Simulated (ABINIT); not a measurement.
# Excitons of MgS (Niningerite) on ever denser meshes, part 2 of 3

How far does the k mesh set the exciton binding of MgS (Niningerite)?

ABINIT 10.8.3.22 (patched build); LDA and many-body steps on it, plane waves. Known limits of the many-body steps: not at the basis limit; coarse k mesh; bindings not settled in the k mesh.

So far. Step 4 (Self-energy, 4×4×4 mesh, 39 bands, screening to 119.7 …): The gap on the mesh goes from 2.56 eV to 4.29 eV, a correction of +1.73 eV. Step 5 (Excitons): The lowest state lies at 4.739 eV, 0.471 eV under the direct gap.

## 6. Triplet (no exchange term)

Level of this step: Bethe-Salpeter equation on LDA with a scissors shift, plane waves, norm-conserving pseudopotentials (ABINIT).

Input file run.abi:

```
acell 3*1.0 Angstrom
rprim 
  0.000000000000 2.601650000000 2.601650000000
  2.601650000000 0.000000000000 2.601650000000
  2.601650000000 2.601650000000 0.000000000000
ntypat 2
znucl 12 16
natom 2
typat 1 2
xred 
  0.000000000000 0.000000000000 0.000000000000
  0.500000000000 0.500000000000 0.500000000000
pp_dirpath "pseudos"
pseudos "Mg.upf, S.upf"
ecut 38
ngkpt 4 4 4
nshiftk 1
shiftk 0 0 0
kptopt 1
chksymbreak 0
istwfk *1
occopt 1
irdwfk 1
optdriver 99
bs_calctype 1
mbpt_sciss 1.733 eV
bs_loband 6
nband 10
bs_exchange_term 0
bs_coulomb_term 11
bs_coupling 0
bs_algorithm 1
bs_freq_mesh 0 9 0.05 eV
zcut 0.15 eV
ecuteps 4
ecutwfn 19
inclvkb 2
irdscr 1
indata_prefix "in"
outdata_prefix "out"
tmpdata_prefix "tmp"
```

On the command line:

```sh
$ abinit run.abi > log
```

Numbers of over 12 decimals in the logs are rounded to 6 here.

The program printed:

```text
.Version 10.8.3.22 of ABINIT. v10.8.2 released Aug 2026.

 Symmetries : space group Fm -3 m (#225); Bravais cF (face-center cubic)
[... echo of the input left out ...]
== DATASET  1 ==================================================================
-   mpi_nproc: 1, omp_nthreads: -1 (-1 if OMP is not activated)

--- !DatasetInfo
iteration_state: {dtset: 1, }
dimensions: {natom: 2, nkpt: 8, mband: 10, nsppol: 1, nspinor: 1, nspden: 1, mpw: 960, }
cutoff_energies: {ecut:  19.0, pawecutdg:  -1.0, }
electrons: {nelect:   1.60000000E+01, charge:   0.00000000E+00, occopt:   1.00000000E+00, tsmear:   1.00000000E-02, }

 Exciton: Calculation of dielectric properties by solving the Bethe-Salpeter equation
 in frequency domain and reciprocal space on a transitions basis set.
 Based on a program developed by L. Reining, V. Olevano, F. Sottile,
 S. Albrecht, and G. Onida. Incorporated in ABINIT by M. Giantomassi.

.Using double precision arithmetic ; gwpc =  8

[... cell and pseudopotentials left out ...]
--------------------------------------------------------------------------------

 ==== K-mesh for the wavefunctions ====
 Number of points in the irreducible wedge :     8
[... list of points left out ...]
 Together with 48 symmetry operations and time-reversal symmetry
 yields    64 points in the full Brillouin Zone.

 ==== Q-mesh for the screening function ====
 Number of points in the irreducible wedge :     8
[... list of points left out ...]
 Together with 48 symmetry operations and time-reversal symmetry
 yields    64 points in the full Brillouin Zone.

 vcoul_init : cutoff-mode = AUXILIARY_FUNCTION
 q-points for optical limit:   1
     1)      0.000010    0.000020    0.000030
 setmesh: FFT mesh size selected  =    20x   20x   20
[...]
q = (  0.782470  0.782470  0.000000) [r.l.u.]
 Number of electrons calculated from density =   15.9562; Expected =   16.0000
 average of density, n =  0.067136
 r_s =    1.5263
 omega_plasma =   24.9939 [eV]

. Writing resonant excitonic Hamiltonian on file out_BSR; file size=   0.00 [Gb].
 Direct diagonalization of the resonant excitonic Hamiltonian, Matrix size= 384
. Using LAPACK sequential version.
 Excitonic eigenvalues in eV up to n=   32
   4.70922   4.71033   4.71067   5.49325   5.49720   5.49851   5.50521   5.52495
   5.52764   6.01028   6.03137   6.03682   6.14257   6.16735   6.16849   6.21659
   6.21694   6.30518   6.30767   6.36163   6.37802   6.37832   6.38482   6.38504
   6.38526   6.38705   6.38736   6.39231   6.39235   6.39244   6.39918   6.40737

 First excitonic eigenvalue=    4.71 [eV]
 Last  excitonic eigenvalue=   12.92 [eV]

 GW  direct gap       5.21  0.00 [eV]
 EXC direct gap       4.71  0.00 [eV]
 EXC binding energy   0.50  0.00 [eV]

 Excitonic eigenvalues up to the GW energy gap [eV]
  1 (  4.71  0.00)
  2 (  4.71  0.00)
  3 (  4.71  0.00)

 Macroscopic dielectric function:
 omega [eV] <KS_RPA_nlf>  <GW_RPA_nlf>  <BSE>
   0.0000   6.6073   0.0000   5.2591   0.0000   6.0153   0.0000
   0.0500   6.6078   0.0030   5.2593   0.0012   6.0157   0.0020
   0.1000   6.6093   0.0060   5.2599   0.0025   6.0167   0.0041
[...]
0.4000   6.6395   0.0244   5.2724   0.0100   6.0371   0.0165
   0.4500   6.6482   0.0276   5.2759   0.0113   6.0429   0.0186

 Writing KS-RPA macroscopic dielectric function without local fields to file: out_RPA_NLF_MDF
 Writing GW-RPA macroscopic dielectric function without local fields to file: out_GW_NLF_MDF
 Writing EXC Macroscopic dielectric function to file: out_EXC_MDF

== END DATASET(S) ==============================================================
================================================================================

 -outvars: echo values of variables after computation  --------
           etotal      0.0000000000E+00
            nband          10
             nkpt           8
          spgroup         225
 [... the other variables as echoed above ...]

 Calculation completed.
```

The lowest triplet lies at 4.709 eV; without spin-orbit coupling triplets are dark, so no spectrum is read.

## 7. Beyond Tamm-Dancoff

Changes to run.abi since step 6:

```diff
@@ -28,5 +28,5 @@
 nband 10
-bs_exchange_term 0
+bs_exchange_term 1
 bs_coulomb_term 11
-bs_coupling 0
+bs_coupling 1
 bs_algorithm 1
```

On the command line:

```sh
$ abinit run.abi > log
```

The program printed:

```text
.Version 10.8.3.22 of ABINIT. v10.8.2 released Aug 2026.

 Symmetries : space group Fm -3 m (#225); Bravais cF (face-center cubic)
[... echo of the input left out ...]
== DATASET  1 ==================================================================
-   mpi_nproc: 1, omp_nthreads: -1 (-1 if OMP is not activated)

--- !DatasetInfo
iteration_state: {dtset: 1, }
dimensions: {natom: 2, nkpt: 8, mband: 10, nsppol: 1, nspinor: 1, nspden: 1, mpw: 960, }
cutoff_energies: {ecut:  19.0, pawecutdg:  -1.0, }
electrons: {nelect:   1.60000000E+01, charge:   0.00000000E+00, occopt:   1.00000000E+00, tsmear:   1.00000000E-02, }

 Exciton: Calculation of dielectric properties by solving the Bethe-Salpeter equation
 in frequency domain and reciprocal space on a transitions basis set.
 Based on a program developed by L. Reining, V. Olevano, F. Sottile,
 S. Albrecht, and G. Onida. Incorporated in ABINIT by M. Giantomassi.

.Using double precision arithmetic ; gwpc =  8

[... cell and pseudopotentials left out ...]
--------------------------------------------------------------------------------

 ==== K-mesh for the wavefunctions ====
 Number of points in the irreducible wedge :     8
[... list of points left out ...]
 Together with 48 symmetry operations and time-reversal symmetry
 yields    64 points in the full Brillouin Zone.

 ==== Q-mesh for the screening function ====
 Number of points in the irreducible wedge :     8
[... list of points left out ...]
 Together with 48 symmetry operations and time-reversal symmetry
 yields    64 points in the full Brillouin Zone.

 vcoul_init : cutoff-mode = AUXILIARY_FUNCTION
 q-points for optical limit:   1
     1)      0.000010    0.000020    0.000030
 setmesh: FFT mesh size selected  =    20x   20x   20
[...]
q = (  0.903519  0.000000  0.000000) [r.l.u.]
 q = (  0.000000  0.903519  0.000000) [r.l.u.]
 q = (  0.000000  0.000000  0.903519) [r.l.u.]
 q = ( -0.000000  0.782470  0.782470) [r.l.u.]
 q = (  0.782470  0.000000  0.782470) [r.l.u.]
 q = (  0.782470  0.782470  0.000000) [r.l.u.]
 Number of electrons calculated from density =   15.9562; Expected =   16.0000
 average of density, n =  0.067136
 r_s =    1.5263
 omega_plasma =   24.9939 [eV]

. Writing resonant excitonic Hamiltonian on file out_BSR; file size=   0.00 [Gb].
. Writing coupling excitonic Hamiltonian on file out_BSC; file size=   0.00 [Gb].
. Direct diagonalization of the full excitonic Hamiltonian, Matrix size= 768
. Using LAPACK sequential version to solve FHv = ev with H positive definite.
 First excitonic eigenvalue:    4.74 [eV].
 Last  excitonic eigenvalue:   12.94 [eV].

 GW  direct gap       5.21  0.00 [eV]
 EXC direct gap       4.74  0.00 [eV]
 EXC binding energy   0.47  0.00 [eV]

 Excitonic eigenvalues up to the GW energy gap [eV]
385 (  4.74  0.00)
386 (  4.74  0.00)
387 (  4.74  0.00)

 Macroscopic dielectric function:
 omega [eV] <KS_RPA_nlf>  <GW_RPA_nlf>  <BSE>
   0.0000   6.6073   0.0000   5.2591   0.0000   5.5774   0.0000
   0.0500   6.6078   0.0030   5.2593   0.0012   5.5777   0.0018
   0.1000   6.6093   0.0060   5.2599   0.0025   5.5786   0.0035
[...]
0.4000   6.6395   0.0244   5.2724   0.0100   5.5962   0.0142
   0.4500   6.6482   0.0276   5.2759   0.0113   5.6012   0.0160

 Writing KS-RPA macroscopic dielectric function without local fields to file: out_RPA_NLF_MDF
 Writing GW-RPA macroscopic dielectric function without local fields to file: out_GW_NLF_MDF
 Writing EXC Macroscopic dielectric function to file: out_EXC_MDF

== END DATASET(S) ==============================================================
================================================================================

 -outvars: echo values of variables after computation  --------
           etotal      0.0000000000E+00
            nband          10
             nkpt           8
          spgroup         225
 [... the other variables as echoed above ...]

 Calculation completed.
```

This step gave:

| Item | Value |
| --- | --- |
| direct gap of the transition levels | 5.209 eV |
| transitions in the window | 384 |
| lowest state | 4.74 eV |
| binding of the lowest state below the direct gap | 0.4693 eV |
| Coulomb term of one mesh cell | 0.4788 eV |

The binding is 0.98 times the screened Coulomb term of one mesh cell (0.48 eV), so it is not shown settled.

The lowest state lies at 4.740 eV, 0.469 eV under the direct gap.

## 8. RPA with local fields (no direct term)

Changes to run.abi since step 7:

```diff
@@ -27,8 +27,8 @@
 bs_loband 6
-nband 10
+nband 11
 bs_exchange_term 1
-bs_coulomb_term 11
-bs_coupling 1
-bs_algorithm 1
-bs_freq_mesh 0 9 0.05 eV
+bs_coulomb_term 0
+bs_coupling 0
+bs_algorithm 2
+bs_freq_mesh 0 11 0.1 eV
 zcut 0.15 eV
@@ -38,2 +38,4 @@
 irdscr 1
+bs_haydock_niter 300
+bs_haydock_tol -0.02 0
 indata_prefix "in"
```

On the command line:

```sh
$ abinit run.abi > log
```

The program printed:

```text
.Version 10.8.3.22 of ABINIT. v10.8.2 released Aug 2026.

 Symmetries : space group Fm -3 m (#225); Bravais cF (face-center cubic)
[... echo of the input left out ...]
== DATASET  1 ==================================================================
-   mpi_nproc: 1, omp_nthreads: -1 (-1 if OMP is not activated)

--- !DatasetInfo
iteration_state: {dtset: 1, }
dimensions: {natom: 2, nkpt: 8, mband: 11, nsppol: 1, nspinor: 1, nspden: 1, mpw: 960, }
cutoff_energies: {ecut:  19.0, pawecutdg:  -1.0, }
[...]
0.1000   7.0189   0.0062   5.6005   0.0026   5.3324   0.0023
   0.2000   7.0250   0.0124   5.6031   0.0052   5.3346   0.0046
[...]
0.8000   7.1522   0.0524   5.6554   0.0212   5.3807   0.0187
   0.9000   7.1894   0.0599   5.6705   0.0241   5.3940   0.0212

== END DATASET(S) ==============================================================
================================================================================

 -outvars: echo values of variables after computation  --------
           etotal      0.0000000000E+00
            nband          11
             nkpt           8
          spgroup         225
 [... the other variables as echoed above ...]

 Calculation completed.
```

This step gave:

| Property | Result |
| --- | --- |
| direct gap of the transition levels | 5.209 eV |
| transitions in the window | 576 |

## 9. Model screening

Changes to run.abi since step 8:

```diff
@@ -29,3 +29,3 @@
 bs_exchange_term 1
-bs_coulomb_term 0
+bs_coulomb_term 21
 bs_coupling 0
@@ -37,3 +37,4 @@
 inclvkb 2
-irdscr 1
+mdf_epsinf 6.51
+irdden 1
 bs_haydock_niter 300
```

On the command line:

```sh
$ abinit run.abi > log
```

The program printed:

```text
.Version 10.8.3.22 of ABINIT. v10.8.2 released Aug 2026.

 Symmetries : space group Fm -3 m (#225); Bravais cF (face-center cubic)
[... echo of the input left out ...]
== DATASET  1 ==================================================================
-   mpi_nproc: 1, omp_nthreads: -1 (-1 if OMP is not activated)

--- !DatasetInfo
iteration_state: {dtset: 1, }
dimensions: {natom: 2, nkpt: 8, mband: 11, nsppol: 1, nspinor: 1, nspden: 1, mpw: 960, }
cutoff_energies: {ecut:  19.0, pawecutdg:  -1.0, }
[...]
0.1000   7.0189   0.0062   5.6005   0.0026   5.9999   0.0035
   0.2000   7.0250   0.0124   5.6031   0.0052   6.0034   0.0070
[...]
0.8000   7.1522   0.0524   5.6554   0.0212   6.0745   0.0290
   0.9000   7.1894   0.0599   5.6705   0.0241   6.0951   0.0329

== END DATASET(S) ==============================================================
================================================================================

 -outvars: echo values of variables after computation  --------
           etotal      0.0000000000E+00
            nband          11
             nkpt           8
          spgroup         225
 [... the other variables as echoed above ...]

 Calculation completed.
```

Numbers from this step:

```yaml
direct_gap_of_the_transition_levels: 5.209 eV
transitions_in_the_window: 576
coulomb_term_of_one_mesh_cell: 0.4788 eV
```

The ε₂ has structure finer than the step of the table below, so its rows give means over 0.25 eV, whole bins alone (the curve runs from 0 to 10.9 eV). Peaks (eV: height): BSE 4.800: 7.78, 6.200: 30.8, 6.700: 21.2, 9.300: 7.54; no electron-hole interaction 7.200: 28.9, 9.700: 12.0; Kohn-Sham, no shift 5.400: 29.9, 7.900: 11.5.

Mean over the three Cartesian directions of q; broadening 0.15 eV; transition window only. Limits: finite bands, cutoff and mesh; coarse k mesh; exciton not shown settled in the k mesh. ε₂ against photon energy; means over each step:

| photon energy (eV) | BSE | no electron-hole interaction | Kohn-Sham, no shift |
| --- | --- | --- | --- |
| 0.25 | 0.00879 | 0.00650 | 0.0156 |
| 0.50 | 0.0178 | 0.0131 | 0.0317 |
| 0.75 | 0.0271 | 0.0199 | 0.0489 |
| 1.00 | 0.0370 | 0.0270 | 0.0678 |
| 1.25 | 0.0479 | 0.0346 | 0.0894 |
| 1.50 | 0.0598 | 0.0428 | 0.115 |
| 1.75 | 0.0733 | 0.0518 | 0.146 |
| 2.00 | 0.0889 | 0.0619 | 0.186 |
| 2.25 | 0.107 | 0.0733 | 0.242 |
| 2.50 | 0.130 | 0.0866 | 0.325 |
| 2.75 | 0.158 | 0.102 | 0.471 |
| 3.00 | 0.194 | 0.121 | 0.819 |
| 3.25 | 0.242 | 0.144 | 2.19 |
| 3.50 | 0.312 | 0.173 | 4.31 |
| 3.75 | 0.422 | 0.212 | 2.38 |
| 4.00 | 0.624 | 0.267 | 2.88 |
| 4.25 | 1.10 | 0.352 | 5.72 |
| 4.50 | 3.04 | 0.504 | 4.60 |
| 4.75 | 6.83 | 0.873 | 7.99 |
| 5.00 | 3.75 | 2.38 | 19.3 |
| 5.25 | 3.56 | 4.27 | 22.7 |
| 5.50 | 7.53 | 2.33 | 23.7 |
| 5.75 | 7.72 | 3.05 | 14.1 |
| 6.00 | 17.9 | 5.80 | 15.0 |
| 6.25 | 25.2 | 4.57 | 12.8 |
| 6.50 | 15.7 | 8.63 | 10.00 |
| 6.75 | 17.4 | 19.9 | 4.87 |
| 7.00 | 9.61 | 22.9 | 3.40 |
| 7.25 | 9.39 | 23.0 | 5.52 |
| 7.50 | 8.53 | 14.0 | 5.11 |
| 7.75 | 7.31 | 15.2 | 7.74 |
| 8.00 | 4.53 | 12.5 | 10.1 |
| 8.25 | 2.52 | 9.70 | 5.48 |
| 8.50 | 3.22 | 4.67 | 3.10 |
| 8.75 | 3.94 | 3.42 | 2.71 |
| 9.00 | 4.38 | 5.65 | 2.02 |
| 9.25 | 6.76 | 5.06 | 1.06 |
| 9.50 | 5.19 | 8.12 | 0.983 |
| 9.75 | 5.68 | 9.88 | 1.50 |
| 10.00 | 4.54 | 5.31 | 1.66 |
| 10.25 | 4.93 | 2.98 | 1.95 |
| 10.50 | 2.40 | 2.75 | 1.77 |
| 10.75 | 1.38 | 1.92 | 2.81 |

## 10. Empty states on the mesh, 6×6×6 mesh, 22 bands

This step: DFT, LDA, plane waves, norm-conserving pseudopotentials.

Input file run.abi:

```
acell 3*1.0 Angstrom
rprim 
  0.000000000000 2.601650000000 2.601650000000
  2.601650000000 0.000000000000 2.601650000000
  2.601650000000 2.601650000000 0.000000000000
ntypat 2
znucl 12 16
natom 2
typat 1 2
xred 
  0.000000000000 0.000000000000 0.000000000000
  0.500000000000 0.500000000000 0.500000000000
pp_dirpath "pseudos"
pseudos "Mg.upf, S.upf"
ecut 38
ngkpt 6 6 6
nshiftk 1
shiftk 0.11 0.21 0.31
kptopt 3
chksymbreak 0
iscf -2
irdden 1
istwfk *1
nband 22
nbdbuf 4
tolwfr 1e-09
nstep 60
prtvol 0
indata_prefix "in"
outdata_prefix "out"
tmpdata_prefix "tmp"
```

On the command line:

```sh
$ abinit run.abi > log
```

The program printed:

```text
.Version 10.8.3.22 of ABINIT. v10.8.2 released Aug 2026.

 Symmetries : space group Fm -3 m (#225); Bravais cF (face-center cubic)
[... echo of the input left out ...]
== DATASET  1 ==================================================================
-   mpi_nproc: 1, omp_nthreads: -1 (-1 if OMP is not activated)

--- !DatasetInfo
iteration_state: {dtset: 1, }
dimensions: {natom: 2, nkpt: 216, mband: 22, nsppol: 1, nspinor: 1, nspden: 1, mpw: 2698, }
cutoff_energies: {ecut:  38.0, pawecutdg:  -1.0, }
[...]
-2.57042   -1.37272   -1.37271   -1.37271   -0.31261    0.14595    0.15027    0.15110
   0.28474    0.43578    0.44106    0.44182    0.51804    0.52644    0.61261    0.62846
   0.62884    0.63771    0.92141    1.08405    1.08616    1.09219
 prteigrs : prtvol=0 or 1, do not print more k-points.

== END DATASET(S) ==============================================================
================================================================================

 -outvars: echo values of variables after computation  --------
            nband          22
             nkpt         216
          spgroup         225
 [... the other variables as echoed above ...]

 Calculation completed.
```

This step gave:

```yaml
gap: 2.644 eV
k_of_the_valence_top: 0.0183, 0.035, 0.0517
k_of_the_conduction_bottom: 0.0183, -0.465, -0.4483
least_direct_gap: 3.637 eV
k_points_computed: 216
lowest_point_of_the_top_converged_band_above_the_valence_top: 13.24 eV
```

On this mesh the gap is 2.644 eV.

## 11. Denser, shifted k mesh (6×6×6)

This step: Bethe-Salpeter equation on LDA with a scissors shift, plane waves, norm-conserving pseudopotentials.

Changes to run.abi since step 10:

```diff
@@ -20,10 +20,23 @@
 chksymbreak 0
-iscf -2
+istwfk *1
+occopt 1
+irdwfk 1
+optdriver 99
+bs_calctype 1
+mbpt_sciss 1.733 eV
+bs_loband 6
+nband 11
+bs_exchange_term 1
+bs_coulomb_term 21
+bs_coupling 0
+bs_algorithm 2
+bs_freq_mesh 0 11 0.1 eV
+zcut 0.15 eV
+ecuteps 3
+ecutwfn 19
+inclvkb 2
+mdf_epsinf 6.51
 irdden 1
-istwfk *1
-nband 22
-nbdbuf 4
-tolwfr 1e-09
-nstep 60
-prtvol 0
+bs_haydock_niter 300
+bs_haydock_tol -0.02 0
 indata_prefix "in"
```

On the command line:

```sh
$ abinit run.abi > log
```

The program printed:

```text
.Version 10.8.3.22 of ABINIT. v10.8.2 released Aug 2026.

 Symmetries : space group Fm -3 m (#225); Bravais cF (face-center cubic)
[... echo of the input left out ...]
== DATASET  1 ==================================================================
-   mpi_nproc: 1, omp_nthreads: -1 (-1 if OMP is not activated)

--- !DatasetInfo
iteration_state: {dtset: 1, }
dimensions: {natom: 2, nkpt: 216, mband: 11, nsppol: 1, nspinor: 1, nspden: 1, mpw: 950, }
cutoff_energies: {ecut:  19.0, pawecutdg:  -1.0, }
[...]
0.1000   5.8330   0.0041   4.7716   0.0018   5.1074   0.0025
   0.2000   5.8371   0.0082   4.7734   0.0037   5.1099   0.0050
[...]
0.8000   5.9202   0.0340   4.8106   0.0151   5.1601   0.0204
   0.9000   5.9444   0.0387   4.8213   0.0170   5.1745   0.0231

== END DATASET(S) ==============================================================
================================================================================

 -outvars: echo values of variables after computation  --------
           etotal      0.0000000000E+00
            nband          11
             nkpt         216
          spgroup         225
 [... the other variables as echoed above ...]

 Calculation completed.
```

This step gave:

- direct gap of the transition levels: 5.370 eV
- transitions in the window: 1944
- Coulomb term of one mesh cell: 0.3192 eV

(Continued in part 3 of 3.)

[Paths, hosts, dates, memory and timing lines, banners, echoed tables and standing remarks are left out of the program output.]

[Logs are printed without paths, hosts, clocks, repeated set-up lines and the standing remarks that a program may print on its own settings, such as how far it seeks lower states.]

[Runs of the session that timed out or met a known fault of the program may be left out.]

[Hosts, paths, dates, database ids (printed as entryN), source tags and the programs' standing remarks are cut or masked in the printed files.]

[G0W0 gaps are taken among the corrected bands and points alone; a level outside them can change the order at an edge.]

[Where the unnamed code stands beside ABINIT at settings called matched, ABINIT's density can come from a denser mesh and the files from another edition; pairs whose starting gaps differed by over 0.03 eV were left out, so agreement reads better than it is.]
